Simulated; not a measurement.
# Collinear magnetic orders of Sr2MoO4

A self-consistent run ends on one state, which hangs on the start. Several orders of Sr2MoO4 are therefore started and their energies compared.

Program: an electronic-structure code. Level of theory: PBEsol with U = 1.6 eV on Mo d; plane-wave spin-polarised DFT, collinear, default PAW files, self-consistent single point. Results are calculated unless marked as measured.

This is a report of a sequence of runs, with most program output left out.

In doubt: couplings from runs with rigid moments are approximate, which bears on exchange couplings and what follows from them.

## 1. The structure

The structure is tetragonal, space group I4/mmm (No. 139). Conventional cell: a = 3.894 Å, b = 3.894 Å, c = 12.967 Å, α = 90.00°, β = 90.00°, γ = 90.00°. Nearest to Sr lie 9 O at 2.44 to 2.76 Å. Mo has 6 O at 1.95 to 2.12 Å nearest. O has 2 Mo at 1.95 Å and 4 Sr at 2.74 Å nearest. Nearest to O lie 1 Mo at 2.12 Å and 5 Sr at 2.44 to 2.76 Å. Farther neighbours and most contacts between anions are not listed.

## 2. Start 1: ferro +

The density is converged from the given moments; the state reached depends on that start.

All moments start parallel, the simplest order.

Contents of input.yaml:

```yaml
crystal:
  lattice:
    - [-1.9467807415, 1.9467807415, 6.4837030641]
    - [1.9467807415, -1.9467807415, 6.4837030641]
    - [1.9467807415, 1.9467807415, -6.4837030641]
  atoms:
    - { symbol: Sr, position: [0.35105799, 0.35105799, 0.0] }
    - { symbol: Sr, position: [0.64894201, 0.64894201, 0.0] }
    - { symbol: Mo, position: [0.0, 0.0, 0.0], spin: 2.0 }
    - { symbol: O, position: [0.5, 0.0, 0.5] }
    - { symbol: O, position: [0.0, 0.5, 0.5] }
    - { symbol: O, position: [0.83682152, 0.83682152, 0.0] }
    - { symbol: O, position: [0.16317848, 0.16317848, 0.0] }
magnetization:
  spin_polarized: true
kpoints:
  mp_grid: { grid: [8, 8, 8] }
hamiltonian:
  xc: pbesol
  hubbard:
    sites: [{ species: Mo, l: d, u_eff: 1.6 }]
    projectors: ortho-atomic
scf:
  occupations: { method: fermi_dirac, width: 0.1 }
checkpoint:
  write: ground.run
  compress: false
  write_wavefunctions: false
  write_every: 100000
```

Command:

```bash
$ dft run input.yaml --threads 4 --pin off --max-ram 8192MiB --backend cpu --events-out ev --progress --plain --runs-dir out
```

It took 2.2 min on 4 threads of Arm Neoverse V1, shared host; peak memory 2.7 GiB; 8.5 min of CPU time.

Site moment by atom:

```
atom  site moment (μB)
 Sr1             0.005
 Sr2             0.005
 Mo3             0.739
  O4             0.011
  O5             0.011
  O6             0.050
  O7             0.050
```

The run ends ferromagnetic, with moments up to 0.739 μB.

## 3. Run 2 (antiferro q=(0,0,1/2) +−)

Wavevectors q are in fractions of the reciprocal vectors of the first cell as typed.

Now an order with opposed moments, at the same cutoff and smearing.

The shells start from the occupation matrices of the lowest run so far, in the hope that the orders share one orbital state.

This order needs a doubled cell of 14 atoms.

Contents of input.yaml:

```yaml
crystal:
  lattice:
    - [-1.9467807415, 1.9467807415, 6.4837030641]
    - [1.9467807415, -1.9467807415, 6.4837030641]
    - [3.893561483, 3.893561483, -12.9674061282]
  atoms:
    - { symbol: Sr, position: [0.35105799, 0.35105799, 0.0] }
    - { symbol: Sr, position: [0.35105799, 0.35105799, 0.5] }
    - { symbol: Sr, position: [0.64894201, 0.64894201, 0.0] }
    - { symbol: Sr, position: [0.64894201, 0.64894201, 0.5] }
    - { symbol: Mo, position: [0.0, 0.0, 0.0], spin: 2.0 }
    - { symbol: Mo, position: [0.0, 0.0, 0.5], spin: -2.0 }
    - { symbol: O, position: [0.5, 0.0, 0.25] }
    - { symbol: O, position: [0.5, 0.0, 0.75] }
    - { symbol: O, position: [0.0, 0.5, 0.25] }
    - { symbol: O, position: [0.0, 0.5, 0.75] }
    - { symbol: O, position: [0.83682152, 0.83682152, 0.0] }
    - { symbol: O, position: [0.83682152, 0.83682152, 0.5] }
    - { symbol: O, position: [0.16317848, 0.16317848, 0.0] }
    - { symbol: O, position: [0.16317848, 0.16317848, 0.5] }
magnetization:
  spin_polarized: true
kpoints:
  mp_grid: { grid: [8, 8, 4] }
hamiltonian:
  xc: pbesol
  hubbard:
    occupation_matrices:
      a2_more:
        matrix:
          - [0.363, 0.0, 0.0, 0.0, 0.0]
          - [0.0, 0.7812, 0.0, 0.0, 0.0]
          - [0.0, 0.0, 0.7812, 0.0, 0.0]
          - [0.0, 0.0, 0.0, 0.3571, 0.0]
          - [0.0, 0.0, 0.0, 0.0, 0.6134]
      a2_less:
        matrix:
          - [0.3401, 0.0, 0.0, 0.0, 0.0]
          - [0.0, 0.2647, 0.0, 0.0, 0.0]
          - [0.0, 0.0, 0.2647, 0.0, 0.0]
          - [0.0, 0.0, 0.0, 0.34, 0.0]
          - [0.0, 0.0, 0.0, 0.0, 0.3931]
    sites:
      - { site: 4, l: d, u_eff: 1.6, starting_ns: [{ spin: up, occupation_matrix: a2_more }, { spin: down, occupation_matrix: a2_less }] }
      - { site: 5, l: d, u_eff: 1.6, starting_ns: [{ spin: up, occupation_matrix: a2_less }, { spin: down, occupation_matrix: a2_more }] }
    projectors: ortho-atomic
scf:
  occupations: { method: fermi_dirac, width: 0.1 }
  lower_state_search: "off"
checkpoint:
  write: ground.run
  compress: false
  write_wavefunctions: false
  write_every: 100000
```

Run time: 35 s. Hardware: 4 threads; peak memory 1.5 GiB.

Site moment by atom:

```
atom  site moment (μB)
 Sr1             0.001
 Sr2            -0.001
 Sr3             0.001
 Sr4            -0.001
 Mo5             0.624
 Mo6            -0.624
  O7             0.000
  O8             0.000
  O9             0.000
 O10             0.000
 O11             0.011
 O12            -0.011
 O13             0.011
 O14            -0.011
```

The run ends antiferromagnetic, with moments up to 0.624 μB, 1.33 meV an atom below the first run in free energy.

## 4. Run 3 (antiferro q=(0,1/2,0) +−)

The shells start from the occupation matrices of the lowest run so far, in the hope that the orders share one orbital state.

The cell is doubled to 14 atoms to hold this order.

This run holds the same structure in another cell (b 7.044 → 14.088 Å, c 14.088 → 7.044 Å).

Contents of input.yaml:

```yaml
crystal:
  lattice:
    - [-1.9467807415, 1.9467807415, 6.4837030641]
    - [3.893561483, -3.893561483, 12.9674061282]
    - [1.9467807415, 1.9467807415, -6.4837030641]
  atoms:
    - { symbol: Sr, position: [0.35105799, 0.175528995, 0.0] }
    - { symbol: Sr, position: [0.35105799, 0.675528995, 0.0] }
    - { symbol: Sr, position: [0.64894201, 0.324471005, 0.0] }
    - { symbol: Sr, position: [0.64894201, 0.824471005, 0.0] }
    - { symbol: Mo, position: [0.0, 0.0, 0.0], spin: 2.0 }
    - { symbol: Mo, position: [0.0, 0.5, 0.0], spin: -2.0 }
    - { symbol: O, position: [0.5, 0.0, 0.5] }
    - { symbol: O, position: [0.5, 0.5, 0.5] }
    - { symbol: O, position: [0.0, 0.25, 0.5] }
    - { symbol: O, position: [0.0, 0.75, 0.5] }
    - { symbol: O, position: [0.83682152, 0.41841076, 0.0] }
    - { symbol: O, position: [0.83682152, 0.91841076, 0.0] }
    - { symbol: O, position: [0.16317848, 0.08158924, 0.0] }
    - { symbol: O, position: [0.16317848, 0.58158924, 0.0] }
magnetization:
  spin_polarized: true
kpoints:
  mp_grid: { grid: [8, 4, 8] }
hamiltonian:
  xc: pbesol
  hubbard:
    occupation_matrices:
      a2_more:
        matrix:
          - [0.3611, 0.0, 0.0, 0.0, 0.0004]
          - [0.0, 0.79, 0.0134, 0.0, 0.0]
          - [0.0, 0.0134, 0.79, 0.0, 0.0]
          - [0.0, 0.0, 0.0, 0.3571, 0.0]
          - [0.0004, 0.0, 0.0, 0.0, 0.4852]
      a2_less:
        matrix:
          - [0.34, 0.0, 0.0, 0.0, 0.0003]
          - [0.0, 0.3386, -0.0022, 0.0, 0.0]
          - [0.0, -0.0022, 0.3386, 0.0, 0.0]
          - [0.0, 0.0, 0.0, 0.3393, 0.0]
          - [0.0003, 0.0, 0.0, 0.0, 0.381]
    sites:
      - { site: 4, l: d, u_eff: 1.6, starting_ns: [{ spin: up, occupation_matrix: a2_more }, { spin: down, occupation_matrix: a2_less }] }
      - { site: 5, l: d, u_eff: 1.6, starting_ns: [{ spin: up, occupation_matrix: a2_less }, { spin: down, occupation_matrix: a2_more }] }
    projectors: ortho-atomic
scf:
  occupations: { method: fermi_dirac, width: 0.1 }
  lower_state_search: "off"
checkpoint:
  write: ground.run
  compress: false
  write_wavefunctions: false
  write_every: 100000
```

It took 77 s on 4 threads; peak memory 2.7 GiB.

Site moment by atom:

```
atom  site moment (μB)
 Sr1             0.001
 Sr2            -0.001
 Sr3            -0.001
 Sr4             0.001
 Mo5             0.782
 Mo6            -0.782
  O7            -0.025
  O8             0.025
  O9             0.000
 O10             0.000
 O11            -0.033
 O12             0.033
 O13             0.033
 O14            -0.033
```

The program warns that the typed orbital occupations were not kept in this run.

The run ends antiferromagnetic, with moments up to 0.782 μB, 10.9 meV an atom below the first run in free energy.

## 5. Order 4, typed as antiferro q=(0,0,1/2) +−

The same order again, its shells started from the orbital state of the lowest run.

Contents of input.yaml:

```yaml
crystal:
  lattice:
    - [-1.9467807415, 1.9467807415, 6.4837030641]
    - [1.9467807415, -1.9467807415, 6.4837030641]
    - [3.893561483, 3.893561483, -12.9674061282]
  atoms:
    - { symbol: Sr, position: [0.35105799, 0.35105799, 0.0] }
    - { symbol: Sr, position: [0.35105799, 0.35105799, 0.5] }
    - { symbol: Sr, position: [0.64894201, 0.64894201, 0.0] }
    - { symbol: Sr, position: [0.64894201, 0.64894201, 0.5] }
    - { symbol: Mo, position: [0.0, 0.0, 0.0], spin: 2.0 }
    - { symbol: Mo, position: [0.0, 0.0, 0.5], spin: -2.0 }
    - { symbol: O, position: [0.5, 0.0, 0.25] }
    - { symbol: O, position: [0.5, 0.0, 0.75] }
    - { symbol: O, position: [0.0, 0.5, 0.25] }
    - { symbol: O, position: [0.0, 0.5, 0.75] }
    - { symbol: O, position: [0.83682152, 0.83682152, 0.0] }
    - { symbol: O, position: [0.83682152, 0.83682152, 0.5] }
    - { symbol: O, position: [0.16317848, 0.16317848, 0.0] }
    - { symbol: O, position: [0.16317848, 0.16317848, 0.5] }
magnetization:
  spin_polarized: true
kpoints:
  mp_grid: { grid: [8, 8, 4] }
hamiltonian:
  xc: pbesol
  hubbard:
    occupation_matrices:
      a2_more:
        matrix:
          - [0.3645, 0.0, 0.0, -0.0004, 0.0]
          - [0.0, 0.8765, 0.0, 0.0, 0.0]
          - [0.0, 0.0, 0.7206, 0.0, 0.0002]
          - [-0.0004, 0.0, 0.0, 0.3593, 0.0]
          - [0.0, 0.0, 0.0002, 0.0, 0.6038]
      a2_less:
        matrix:
          - [0.339, 0.0001, 0.0, 0.0005, 0.0]
          - [0.0001, 0.3219, 0.0, 0.0, 0.0]
          - [0.0, 0.0, 0.2398, 0.0, 0.0001]
          - [0.0005, 0.0, 0.0, 0.3385, 0.0]
          - [0.0, 0.0, 0.0001, 0.0, 0.3349]
    sites:
      - { site: 4, l: d, u_eff: 1.6, starting_ns: [{ spin: up, occupation_matrix: a2_more }, { spin: down, occupation_matrix: a2_less }] }
      - { site: 5, l: d, u_eff: 1.6, starting_ns: [{ spin: up, occupation_matrix: a2_less }, { spin: down, occupation_matrix: a2_more }] }
    projectors: ortho-atomic
scf:
  occupations: { method: fermi_dirac, width: 0.1 }
  lower_state_search: "off"
checkpoint:
  write: ground.run
  compress: false
  write_wavefunctions: false
  write_every: 100000
```

The job ended after 87 s (4 threads; peak memory 2.8 GiB; 5.6 min of CPU time).

The run ends antiferromagnetic, with moments up to 0.624 μB, 1.33 meV an atom below the first run in free energy.

It ends on the same state as the earlier run of this order.

## 6. Run 5 (ferro +)

An open shell under U can end in several orbital states, so this order is run again from the occupation matrices of the lowest run so far.

Contents of input.yaml:

```yaml
crystal:
  lattice:
    - [-1.9467807415, 1.9467807415, 6.4837030641]
    - [1.9467807415, -1.9467807415, 6.4837030641]
    - [1.9467807415, 1.9467807415, -6.4837030641]
  atoms:
    - { symbol: Sr, position: [0.35105799, 0.35105799, 0.0] }
    - { symbol: Sr, position: [0.64894201, 0.64894201, 0.0] }
    - { symbol: Mo, position: [0.0, 0.0, 0.0], spin: 2.0 }
    - { symbol: O, position: [0.5, 0.0, 0.5] }
    - { symbol: O, position: [0.0, 0.5, 0.5] }
    - { symbol: O, position: [0.83682152, 0.83682152, 0.0] }
    - { symbol: O, position: [0.16317848, 0.16317848, 0.0] }
magnetization:
  spin_polarized: true
kpoints:
  mp_grid: { grid: [8, 8, 8] }
hamiltonian:
  xc: pbesol
  hubbard:
    occupation_matrices:
      a2_more:
        matrix:
          - [0.3645, 0.0, 0.0, -0.0004, 0.0]
          - [0.0, 0.8765, 0.0, 0.0, 0.0]
          - [0.0, 0.0, 0.7206, 0.0, 0.0002]
          - [-0.0004, 0.0, 0.0, 0.3593, 0.0]
          - [0.0, 0.0, 0.0002, 0.0, 0.6038]
      a2_less:
        matrix:
          - [0.339, 0.0001, 0.0, 0.0005, 0.0]
          - [0.0001, 0.3219, 0.0, 0.0, 0.0]
          - [0.0, 0.0, 0.2398, 0.0, 0.0001]
          - [0.0005, 0.0, 0.0, 0.3385, 0.0]
          - [0.0, 0.0, 0.0001, 0.0, 0.3349]
    sites:
      - { site: 2, l: d, u_eff: 1.6, starting_ns: [{ spin: up, occupation_matrix: a2_more }, { spin: down, occupation_matrix: a2_less }] }
    projectors: ortho-atomic
scf:
  occupations: { method: fermi_dirac, width: 0.1 }
  lower_state_search: "off"
checkpoint:
  write: ground.run
  compress: false
  write_wavefunctions: false
  write_every: 100000
```

The job ended after 32 s (4 threads; peak memory 1.1 GiB).

The run ends ferromagnetic, with moments up to 0.739 μB.

It ends on the same state as the earlier run of this order.

## 7. Ranking

Lowest of the starts tried; no proof of the ground state. Ranking, by row:

```
             typed order        final state  order kept  energy over the lowest (meV an atom)  energy (meV a magnetic atom)  largest moment (μB)  net moment (μB a cell)  atoms
antiferro q=(0,1/2,0) +-  antiferromagnetic         yes                                     0                             0                0.782                       0     14
antiferro q=(0,0,1/2) +-  antiferromagnetic         yes                                 9.595                         67.17                0.624                       0     14
                 ferro +      ferromagnetic         yes                                 10.93                         76.51                0.739                   1.532      7
```

## 8. Against a Heisenberg model

Couplings from a run on the lowest state (rigid moments), for some of the shells:

```
 pair  distance (Å)  mean J (meV)  range within the shell (meV)
Mo–Mo          3.89         -2.78                            29
Mo–Mo          5.51         -2.23                             0
Mo–Mo          7.04       -0.0309                         0.053
Mo–Mo          7.79        -0.639                           3.4
Mo–Mo          8.71         0.533                          0.20
Mo–Mo          8.94       -0.0171                         0.092
Mo–Mo         10.50      -0.00112                             0
Mo–Mo         11.01       -0.0561                             0
```

With E = −Σ J e·e over ordered pairs, summed pair by pair out to 11.68 Å, the orders cost (meV a magnetic atom):

```
             typed order  self-consistent  from the couplings
antiferro q=(0,1/2,0) +-              0.0                 0.0
antiferro q=(0,0,1/2) +-             67.2                65.7
                 ferro +             76.5                82.5
```

## 9. Summary of results

- lowest state found: antiferromagnetic (typed antiferro q=(0,1/2,0) +−)
- largest site moment in that state: 0.782 μB
- net moment a cell in that state: 0 μB
- next state: antiferromagnetic, 67.2 meV a magnetic atom higher

What this shows: Of the runs that finished, the antiferromagnetic state from the start «antiferro q=(0,1/2,0) +−» lies lowest, with moments up to 0.782 μB, 67 meV a magnetic atom below the next, another antiferromagnetic state. A coupling run on the lowest state with moments reads a negative rotation (-0.015 meV a cell at q = (-0.50, 0.00, -0.50) of its cell, a point of a coarse mesh), so another order, collinear or not, may lie lower; for orders in the ranking the self-consistent energies outweigh this reading. Some runs did not keep the orbital occupations they were started from; how far that moves their energies was not tested. The couplings rank the orders as the self-consistent runs do; the largest miss is 6.00 meV, on an order at 76.5 meV. These are free energies at a smearing of 0.1 eV.

**Limits.** Only free energies at a smearing of 0.1 eV are compared; with states at the Fermi level the differences shift at zero width. Only the starts of this study were tried; further patterns, canted and longer-period orders are not in the ranking. The cell is a computed entry of a database, at its computed volume; whether it is the phase that this substance takes at low temperature was not checked, so the results belong to this structure alone. The self-consistent state leaves out spin–orbit coupling, though moments sit on 4d or 5d atoms. The program's own search for lower states was off in the run that this rests on.

[Logs and program files are shortened in this print: banners, set-up blocks, solver, clock and traceback lines can be left out without a mark of their own.]

[Logs are printed without paths, hosts, clocks, repeated set-up lines and the standing remarks that a program may print on its own settings, such as how far it seeks lower states.]

[Hosts, paths, dates, database ids (printed as entryN), source tags and the programs' standing remarks are cut or masked in the printed files.]

[Where a cell is said to come from a database of computed structures, the database is the Materials Project.]
